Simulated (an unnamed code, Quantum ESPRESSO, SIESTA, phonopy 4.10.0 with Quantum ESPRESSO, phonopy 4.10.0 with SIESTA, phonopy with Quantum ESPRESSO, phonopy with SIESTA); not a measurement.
**BAs (F-43m): what a setting does to phonons from forces**

Aim: how the phonons of BAs (F-43m) from displaced cells move with one setting.

Main program and level: Quantum ESPRESSO 7.5; DFT PBE, scalar-relativistic, plane waves, JTH PAW pseudopotentials (first level).

## (1) Starting point

It takes space group F-43m (No. 216, cubic). The conventional cell has a = 4.777 Å, b = 4.777 Å, c = 4.777 Å, α = 90.00°, β = 90.00°, γ = 90.00°. Nearest to B lie 4 As at 2.07 Å. Nearest to As lie 4 B at 2.07 Å. Farther neighbours are not listed.

## (2) A first look

A cheap run with smearing and empty bands tells whether the crystal has a gap, which sets the smearing width and the k meshes later on.

This step: DFT PBE, scalar-relativistic, plane waves, PAW; PAW set soft_1 (unnamed code).

Input file input.yaml:

```yaml
crystal:
  lattice:
    - [0.0, 2.3885, 2.3885]
    - [2.3885, 0.0, 2.3885]
    - [2.3885, 2.3885, 0.0]
  atoms:
    - { symbol: B, position: [0.0, 0.0, 0.0] }
    - { symbol: As, position: [0.25, 0.25, 0.25] }
kpoints:
  mp_grid: { grid: [6, 6, 6] }
hamiltonian:
  xc: pbe
  pseudopotentials: { kind: paw, paw: { folder: soft_1 } }
scf:
  occupations: { method: gaussian, width: 0.1 }
output:
  forces: true
  stress: true
  eigenvalues: true
```

The run is started by

```
$ dft run input.yaml --threads 4 --pin off --max-ram 9216MiB --backend cpu --events-out ev --progress --plain --runs-dir out
```

Numbers of over 12 decimals in the logs are rounded to 6 here.

Output:

```text
Engine: dft, aarch64-unknown-linux-gnu
Pseudopotentials: kind: paw
Pseudopotential: B, paw, valence charge 3, recommended cutoff 420 eV (normal), soft_1/B.paw
Pseudopotential: As, paw, valence charge 15, recommended cutoff 420 eV (normal), soft_1/As.paw
Functional definition: PBE
  parameter kappa = 0.804
  parameter beta = 0.066725
  exchange = pbe_x(kappa = kappa, mu = beta*pi^2/3)
  correlation = pbe_c(beta = beta)
Crystal: 2 atoms, lattice volume = 27.252 Å³
Basis set: ecut = 420 eV, 531 PW (Γ), exchange–correlation on 48×48×48 points (8 copies of the dense FFT grid, shifted against one another)
Bands: 13, of which v1, the nominal top of the filled ones, is band 9 counted from 1 (8 counted from 0)
Symmetry: 24 space group operations
Space group: F-43m (ITA 216), of the structure as read, at distance tolerance 3.0e-5 Å
k-points: 16 of 216 (time reversal used)
[...]
E_aug_tail   = -0.000001  (compensation charges beyond the density's cutoff)
  E_ewald      = -1725.774997
  E_smearing   = -0.000000  (= −TS)
  E_closure    = -0.000000  (closes the sum)
  Σ components = -5012.088074   (vs F -5012.088074, Δ=0.00e0)
--- Forces (eV/Å), atoms counted from 1 ---
  atom   1  B      0.00000000    -0.00000000     0.00000000
  atom   2  As     0.00000000    -0.00000000     0.00000000
  max |Σ_I F_I| component: 3.83e-16 eV/Å
--- Stress (GPa, compression-positive) ---
        2.808445      -0.000000      -0.000000
       -0.000000       2.808445       0.000000
       -0.000000       0.000000       2.808445
  P = ⅓ Tr σ = 2.8084 GPa (28.084 kbar)
--- Band table (eV; the first three rows and the last of 16) ---
  k-point 0: bands = [... 5 lower, -4.6965, 10.7063, 10.7063, 10.7063, 13.9833, 13.9833, 13.9833, 15.3756]
  k-point 1: bands = [... 5 lower, -4.2440, 7.7493, 10.0250, 10.0250, 14.0052, 14.8715, 14.8715, 17.3492]
  k-point 2: bands = [... 5 lower, -2.9789, 3.9705, 9.1910, 9.1910, 13.5662, 15.5425, 15.5425, 19.3976]
  k-point 15: bands = [... 5 lower, -0.4006, 2.5112, 5.5583, 5.7554, 14.4902, 14.6992, 19.3726, 19.6057]
[key lines of the parts left out:]
SCF converged after 8 iterations
Free energy (F): -5012.088074 eV
Fermi energy:    11.344028 eV
```

The job ended after 0.4 s (4 threads of Arm Neoverse V1, shared host; peak memory 0.27 GiB).

Numbers from this step:

- pressure: 2.808 GPa
- gap on the k-mesh: 1.281 eV
- volume per atom: 13.63 Å³

A gap of 1.3 eV opens on this mesh, so the crystal is taken as an insulator; the start stands at 2.8 GPa.

## (3) Relaxing the cell, Quantum ESPRESSO PBE

A level has its own equilibrium cell, which is sought here; levels that aren't relaxed below take the first one's cell. Plane waves with JTH PAW potentials: the basis doesn't move with the atoms and converges with the cutoff.

This step: DFT PBE, scalar-relativistic, plane waves, JTH PAW pseudopotentials (Quantum ESPRESSO 7.5).

Input file relax.py:

```python
import os
import numpy as np
from ase.io import read, write
from ase.calculators.espresso import Espresso, EspressoProfile
from ase.constraints import FixSymmetry
from ase.optimize import BFGS
from ase.filters import FrechetCellFilter

def calculator(label):
    return Espresso(profile=EspressoProfile(command='mpirun -n 4 pw.x -nk 4', pseudo_dir=os.path.abspath('pseudo')), directory=label,
                    pseudopotentials={'B': 'B.upf', 'As': 'As.upf'}, kpts=(8, 8, 8),
                    input_data=dict(ecutwfc=54.0, ecutrho=270.0, occupations='smearing', smearing='gaussian', degauss=0.002, conv_thr=1e-10,
                                    mixing_beta=0.7, electron_maxstep=200, tprnfor=True, tstress=True))

atoms = read('POSCAR')
atoms.set_constraint(FixSymmetry(atoms, symprec=1e-3))
atoms.calc = calculator('relax')
opt = BFGS(FrechetCellFilter(atoms), trajectory='relax.traj')
if not opt.run(fmax=0.002, steps=80):
    raise RuntimeError('relaxation not converged')
print('cell', atoms.cell.cellpar().round(4), 'volume per atom', round(atoms.get_volume() / len(atoms), 4))
```

Input file POSCAR:

```
B  As
 1.0000000000000000
     0.0000000000000000    2.3885000000000001    2.3885000000000001
     2.3885000000000001    0.0000000000000000    2.3885000000000001
     2.3885000000000001    2.3885000000000001    0.0000000000000000
 B   As 
   1   1
Direct
  0.0000000000000000  0.0000000000000000 -0.0000000000000000
  0.2500000000000000  0.2500000000000000  0.2500000000000000
```

The run is started by

```
$ python relax.py
```

Output:

```text
[clock times left out]
Step          Energy          fmax
BFGS:    0    -5010.149608        0.226450
BFGS:    1    -5010.151557        0.169092
BFGS:    2    -5010.154086        0.003686
BFGS:    3    -5010.154090        0.000204
cell [ 3.3998  3.3998  3.3998 60.     60.     60.    ] volume per atom 13.8942
```

The steps of the relaxation:

```csv
step,energy less that of the first step (eV),volume (Å³)
1,0.0000,27.25
2,-0.0019,27.39
3,-0.0045,27.78
4,-0.0045,27.79
```

```csv
"conventional cell, symmetrised",before,after,change
a (Å),4.777,4.808,+0.7 %
b (Å),4.777,4.808,+0.7 %
c (Å),4.777,4.808,+0.7 %
volume (Å³/atom),13.63,13.89,+2.0 %
```

The relaxed structure:

```xyz
2
Lattice="0.0000 2.4041 2.4041 2.4041 0.0000 2.4041 2.4041 2.4041 0.0000" Properties=species:S:1:pos:R:3 pbc="T T T"
B     0.0000    0.0000    0.0000
As    1.2020    1.2020    1.2020
```

Worked out from the results:

```yaml
volume_per_atom: 13.89 Å³
```

The cutoff is raised for this step, since the stress converges more slowly than the forces and a low one would shrink the cell.

## (4) Forces on displaced atoms, Quantum ESPRESSO PBE (own cell)

At the zone centre all cells move alike, so single atoms of the unit cell are moved, by 0.02 Å along the few directions that symmetry leaves unlike. A plane-wave run of another program serves as the yardstick of the series.

Input file forces.py:

```python
import os
import numpy as np
from ase.io import read, write
from ase.calculators.espresso import Espresso, EspressoProfile
from glob import glob

def calculator(label):
    return Espresso(profile=EspressoProfile(command='mpirun -n 4 pw.x -nk 4', pseudo_dir=os.path.abspath('pseudo')), directory=label,
                    pseudopotentials={'B': 'B.upf', 'As': 'As.upf'}, kpts=(8, 8, 8),
                    input_data=dict(ecutwfc=40.0, ecutrho=200.0, occupations='smearing', smearing='gaussian', degauss=0.002, conv_thr=1e-10,
                                    mixing_beta=0.7, electron_maxstep=200, tprnfor=True, tstress=False))

forces = []
for name in sorted(glob('POSCAR-*')):
    atoms = read(name, format='vasp')
    atoms.calc = calculator(name.replace('POSCAR', 'disp'))
    forces.append(atoms.get_forces())
    print(name, 'energy', round(atoms.get_potential_energy(), 6), 'eV  largest force', round(float(abs(forces[-1]).max()), 5), 'eV/A', flush=True)
np.save('forces.npy', np.array(forces))
```

Input file POSCAR:

```
B  As
 1.0000000000000000
     0.0000000000000000    2.4040569999999999    2.4040569999999999
     2.4040569999999999    0.0000000000000000    2.4040569999999999
     2.4040569999999999    2.4040569999999994    0.0000000000000000
 B   As 
   1   1
Direct
  0.0000000000000000  0.0000000000000000 -0.0000000000000000
  0.2500000000000001  0.2500000000000000  0.2500000000000000
```

Input file displace.py:

```python
import phonopy
from phonopy.interface.calculator import read_crystal_structure, write_supercells_with_displacements

cell, info = read_crystal_structure('POSCAR', interface_mode='vasp')
ph = phonopy.Phonopy(cell, supercell_matrix=[1, 1, 1], primitive_matrix='P')
ph.generate_displacements(distance=0.02)
write_supercells_with_displacements('vasp', ph.supercell, ph.supercells_with_displacements)
ph.save('phonopy_disp.yaml')
print(len(ph.supercells_with_displacements), 'displaced supercells of', len(ph.supercell), 'atoms')
```

The run is started by

```
$ python displace.py
$ python forces.py
```

Output:

```text
POSCAR-001 energy -5010.148958 eV  largest force 0.22559 eV/A
POSCAR-002 energy -5010.148993 eV  largest force 0.22432 eV/A
```

Hardware: 4 MPI ranks.

The largest force component is 0.23 eV/Å. The forces are taken at 40 Ry, well under the cutoff of the relaxation, so they carry a larger basis error.

## (5) From forces to phonons, Quantum ESPRESSO PBE (own cell)

Forces over shifts give the constants, symmetry fills in the rest, and the drift of the forces is removed so that the acoustic modes vanish at Γ.

Input file phonons.py:

```python
import numpy as np
import phonopy

ph = phonopy.load('phonopy_disp.yaml', produce_fc=False, is_nac=False)
f = np.load('forces.npy')
ph.forces = f - f.mean(axis=1, keepdims=True)
ph.produce_force_constants()
ph.symmetrize_force_constants()
ph.run_qpoints([[0, 0, 0]])
print('THz', np.round(ph.qpoints.frequencies[0], 3))
ph.set_irreps([0, 0, 0], degeneracy_tolerance=0.05)
ph.show_irreps()
```

The run is started by

```
$ python phonons.py
```

Output:

```text
THz [-0.    -0.     0.    20.285 20.285 20.285]

-------------------------------
  Irreducible representations
-------------------------------
q-point: [0. 0. 0.]
Point group: -43m
Point group at q-point: -43m

Original rotation matrices:

     1         2         3         4         5         6
 --------  --------  --------  --------  --------  --------
  1  0  0   0  1  0   0  0  1  -1 -1 -1  -1 -1 -1   1  0  0
  0  1  0   0  0  1  -1 -1 -1   1  0  0   0  0  1  -1 -1 -1
  0  0  1  -1 -1 -1   1  0  0   0  1  0   0  1  0   0  0  1

     7         8         9        10        11        12
 --------  --------  --------  --------  --------  --------
  0  1  0   0  0  1  -1 -1 -1   1  0  0   0  1  0   0  0  1
  1  0  0   0  1  0   1  0  0   0  1  0   0  0  1  -1 -1 -1
 -1 -1 -1   1  0  0   0  0  1  -1 -1 -1   1  0  0   0  1  0

    13        14        15        16        17        18
 --------  --------  --------  --------  --------  --------
  1  0  0   0  1  0   0  0  1  -1 -1 -1   0  1  0   0  0  1
 -1 -1 -1   1  0  0   0  1  0   0  0  1  -1 -1 -1   1  0  0
  0  1  0   0  0  1  -1 -1 -1   1  0  0   0  0  1  -1 -1 -1

    19        20        21        22        23        24
 --------  --------  --------  --------  --------  --------
 -1 -1 -1   1  0  0   0  0  1  -1 -1 -1   1  0  0   0  1  0
  0  1  0   0  0  1   1  0  0   0  1  0   0  0  1  -1 -1 -1
  1  0  0   0  1  0   0  1  0   0  0  1  -1 -1 -1   1  0  0

Transformation matrix:

 0.000  0.500  0.500
-0.500 -0.500  0.000
 0.500  0.000  0.500

Rotation matrices after transformation matrix:

     E        S4        C2        S4        C2        sgd
 --------  --------  --------  --------  --------  --------
  1  0  0   0  1  0  -1  0  0   0 -1  0   1  0  0   0  1  0
  0  1  0  -1  0  0   0 -1  0   1  0  0   0 -1  0   1  0  0
  0  0  1   0  0 -1   0  0  1   0  0 -1   0  0 -1   0  0  1

    C2        sgd       C3        sgd       C3        S4
 --------  --------  --------  --------  --------  --------
 -1  0  0   0 -1  0   0  0  1   0  0 -1   0  0  1   0  0 -1
  0  1  0  -1  0  0   1  0  0   0  1  0  -1  0  0   0 -1  0
  0  0 -1   0  0  1   0  1  0  -1  0  0   0 -1  0   1  0  0

    C3        sgd       C3        S4        C3        S4
 --------  --------  --------  --------  --------  --------
  0  0 -1   0  0  1   0  0 -1   0  0  1   0  1  0  -1  0  0
  1  0  0   0  1  0  -1  0  0   0 -1  0   0  0  1   0  0 -1
  0 -1  0   1  0  0   0  1  0  -1  0  0   1  0  0   0  1  0

    C3        sgd       C3        sgd       C3        S4
 --------  --------  --------  --------  --------  --------
  0 -1  0   1  0  0   0 -1  0   1  0  0   0  1  0  -1  0  0
  0  0  1   0  0 -1   0  0 -1   0  0  1   0  0 -1   0  0  1
 -1  0  0   0 -1  0   1  0  0   0  1  0  -1  0  0   0 -1  0

Character table:

  1 (  -0.000): T2
    ( 3,   0.0) ( 1, 180.0) ( 1, 180.0) ( 1, 180.0) ( 1, 180.0) ( 1,   0.0)
    ( 1, 180.0) ( 1,   0.0) ( 0,   0.0) ( 1,   0.0) ( 0,   0.0) ( 1, 180.0)
    ( 0,   0.0) ( 1,   0.0) ( 0,   0.0) ( 1, 180.0) ( 0,   0.0) ( 1, 180.0)
    ( 0,   0.0) ( 1,   0.0) ( 0,   0.0) ( 1,   0.0) ( 0,   0.0) ( 1, 180.0)

  4 (  20.285): T2
    ( 3,   0.0) ( 1, 180.0) ( 1, 180.0) ( 1, 180.0) ( 1, 180.0) ( 1,   0.0)
    ( 1, 180.0) ( 1,   0.0) ( 0,   0.0) ( 1,   0.0) ( 0,   0.0) ( 1, 180.0)
    ( 0,   0.0) ( 1,   0.0) ( 0,   0.0) ( 1, 180.0) ( 0,   0.0) ( 1, 180.0)
    ( 0,   0.0) ( 1,   0.0) ( 0,   0.0) ( 1,   0.0) ( 0,   0.0) ( 1, 180.0)
```

Worked out from the results:

- highest optical zone-centre mode (no LO-TO term): 676.6 cm⁻¹
- lowest optical zone-centre mode: 676.6 cm⁻¹

No LO-TO term; unit eigenvectors of the mass-weighted matrix. The modes at Γ (shares of kinetic energy by element, %):

```csv
mode,frequency (cm⁻¹),symmetry,B %,As %
1,0.0,T2,13,87
2,0.0,T2,13,87
3,0.0,T2,13,87
4,676.6,T2,87,13
5,676.6,T2,87,13
6,676.6,T2,87,13
```

Displacements in mode 4 (676.6 cm⁻¹), the largest set to 1:
```
B1   0.00  0.00  1.00
As2  0.00  0.00 -0.14
```

The lowest optical mode at Γ lies at 677 cm⁻¹.

## (6) Displaced cells, energy shift 0.001 Ry

The energy shift sets how far the orbitals reach: a small one means longer, softer and dearer orbitals. Strictly confined atomic orbitals (DZP) keep the basis small; forces then carry an error of the basis and a ripple from the real-space grid.

This step: DFT PBE, numerical atomic orbitals (DZP), PseudoDojo norm-conserving pseudopotentials converted to PSML (SIESTA 5.4.2).

Input file forces.py:

```python
import os
import numpy as np
from ase.io import read, write
from ase.units import Rydberg
from ase.calculators.siesta import Siesta
from ase.calculators.siesta.parameters import Species
from glob import glob

def calculator(label):
    return Siesta(label='siesta', directory=label, command='mpirun -n 4 siesta < PREFIX.fdf > PREFIX.out', xc='PBE', basis_set='DZP',
                  energy_shift=0.001 * Rydberg, mesh_cutoff=800 * Rydberg, spin='non-polarized', pseudo_path=os.path.abspath('pseudo'), symlink_pseudos=True,
                  species=[Species(symbol=e, basis_set='DZP', pseudopotential=e + '.psml') for e in ['B', 'As']],
                  fdf_arguments={'kgrid.MonkhorstPack': ['8 0 0 0.0', '0 8 0 0.0', '0 0 8 0.0'], 'SCF.DM.Tolerance': 1e-6, 'MaxSCFIterations': 200, 'SCF.MustConverge': True,
                                 'ElectronicTemperature': '0.01 eV', 'SCF.Mixer.Weight': 0.2, 'SCF.Mixer.History': 8, 'Diag.ParallelOverK': True,
                                 'Grid.CellSampling': ['0.5 0.5 0.0', '0.5 0.0 0.5', '0.0 0.5 0.5']})

forces = []
for name in sorted(glob('POSCAR-*')):
    atoms = read(name, format='vasp')
    atoms.calc = calculator(name.replace('POSCAR', 'disp'))
    forces.append(atoms.get_forces())
    print(name, 'energy', round(atoms.get_potential_energy(), 6), 'eV  largest force', round(float(abs(forces[-1]).max()), 5), 'eV/A', flush=True)
np.save('forces.npy', np.array(forces))
```

POSCAR is that of step 4.

displace.py is that of step 4.

The run is started by

```
$ python displace.py
$ python forces.py
```

Output:

```text
POSCAR-001 energy -2965.655754 eV  largest force 0.23613 eV/A
POSCAR-002 energy -2965.655749 eV  largest force 0.23636 eV/A
```

The largest force component is 0.24 eV/Å.

## (7) Force constants by phonopy, energy shift 0.001 Ry

phonons.py is that of step 5.

The run is started by

```
$ python phonons.py
```

Output:

```text
THz [-0.    -0.     0.    20.785 20.785 20.785]

-------------------------------
  Irreducible representations
-------------------------------
q-point: [0. 0. 0.]
Point group: -43m
Point group at q-point: -43m

Original rotation matrices:

     1         2         3         4         5         6
 --------  --------  --------  --------  --------  --------
  1  0  0   0  1  0   0  0  1  -1 -1 -1  -1 -1 -1   1  0  0
  0  1  0   0  0  1  -1 -1 -1   1  0  0   0  0  1  -1 -1 -1
  0  0  1  -1 -1 -1   1  0  0   0  1  0   0  1  0   0  0  1

     7         8         9        10        11        12
 --------  --------  --------  --------  --------  --------
[...]
13        14        15        16        17        18
 --------  --------  --------  --------  --------  --------
[...]
19        20        21        22        23        24
[...]
Transformation matrix:

 0.000  0.500  0.500
-0.500 -0.500  0.000
 0.500  0.000  0.500

Rotation matrices after transformation matrix:

     E        S4        C2        S4        C2        sgd
[...]
C2        sgd       C3        sgd       C3        S4
[...]
C3        sgd       C3        S4        C3        S4
 --------  --------  --------  --------  --------  --------
[...]
C3        sgd       C3        sgd       C3        S4
 --------  --------  --------  --------  --------  --------
[...]
0  0  1   0  0 -1   0  0 -1   0  0  1   0  0 -1   0  0  1
 -1  0  0   0 -1  0   1  0  0   0  1  0  -1  0  0   0 -1  0

Character table:

  1 (  -0.000): T2
    ( 3,   0.0) ( 1, 180.0) ( 1, 180.0) ( 1, 180.0) ( 1, 180.0) ( 1,   0.0)
    ( 1, 180.0) ( 1,   0.0) ( 0,   0.0) ( 1,   0.0) ( 0,   0.0) ( 1, 180.0)
    ( 0,   0.0) ( 1,   0.0) ( 0,   0.0) ( 1, 180.0) ( 0,   0.0) ( 1, 180.0)
[...]
4 (  20.785): T2
[...]
( 0,   0.0) ( 1,   0.0) ( 0,   0.0) ( 1, 180.0) ( 0,   0.0) ( 1, 180.0)
    ( 0,   0.0) ( 1,   0.0) ( 0,   0.0) ( 1,   0.0) ( 0,   0.0) ( 1, 180.0)
```

The highest optical mode goes from 677 cm⁻¹ in the first run to 693 cm⁻¹ in the same cell.

## (8) Side by side: Quantum ESPRESSO PBE JTH PAW 40 (own cell) and SIESTA PBE DZP, shift 0.001 Ry

Both runs label their modes, so like is set beside like.

Numbers from this step:

- root-mean-square difference: 16.67 cm⁻¹
- largest difference: 16.67 cm⁻¹

Optical modes, paired by symmetry label. Frequencies side by side, by row:

```csv
q (reciprocal lattice),mode,Quantum ESPRESSO PBE JTH PAW 40 (own cell) (cm⁻¹),"SIESTA PBE DZP, shift 0.001 Ry (cm⁻¹)"
0 0 0,4,676.6,693.3
0 0 0,5,676.6,693.3
0 0 0,6,676.6,693.3
```

The largest difference on the solved modes is 16.7 cm⁻¹, 2.5 % of the first level's highest frequency, on a mode that goes from 677 to 693 cm⁻¹.

## (9) Forces on displaced atoms, energy shift 0.005 Ry

Changes to forces.py since step 6:

```diff
@@ -10,3 +10,3 @@
     return Siesta(label='siesta', directory=label, command='mpirun -n 4 siesta < PREFIX.fdf > PREFIX.out', xc='PBE', basis_set='DZP',
-                  energy_shift=0.001 * Rydberg, mesh_cutoff=800 * Rydberg, spin='non-polarized', pseudo_path=os.path.abspath('pseudo'), symlink_pseudos=True,
+                  energy_shift=0.005 * Rydberg, mesh_cutoff=800 * Rydberg, spin='non-polarized', pseudo_path=os.path.abspath('pseudo'), symlink_pseudos=True,
                   species=[Species(symbol=e, basis_set='DZP', pseudopotential=e + '.psml') for e in ['B', 'As']],
```

POSCAR is that of step 6.

displace.py is that of step 6.

The run is started by

```
$ python displace.py
$ python forces.py
```

Output:

```text
POSCAR-001 energy -2965.389238 eV  largest force 0.23307 eV/A
POSCAR-002 energy -2965.389232 eV  largest force 0.23322 eV/A
```

Hardware: 4 MPI ranks.

The largest force component is 0.23 eV/Å.

(Part 1 of 2 ends here.)

[Host names and launcher messages were left out of these logs when they were recorded.]

[Logs are printed without paths, hosts, clocks, repeated set-up lines and the standing remarks that a program may print on its own settings, such as how far it seeks lower states.]

[Hosts, paths, dates, database ids (printed as entryN), source tags and the programs' standing remarks are cut or masked in the printed files.]
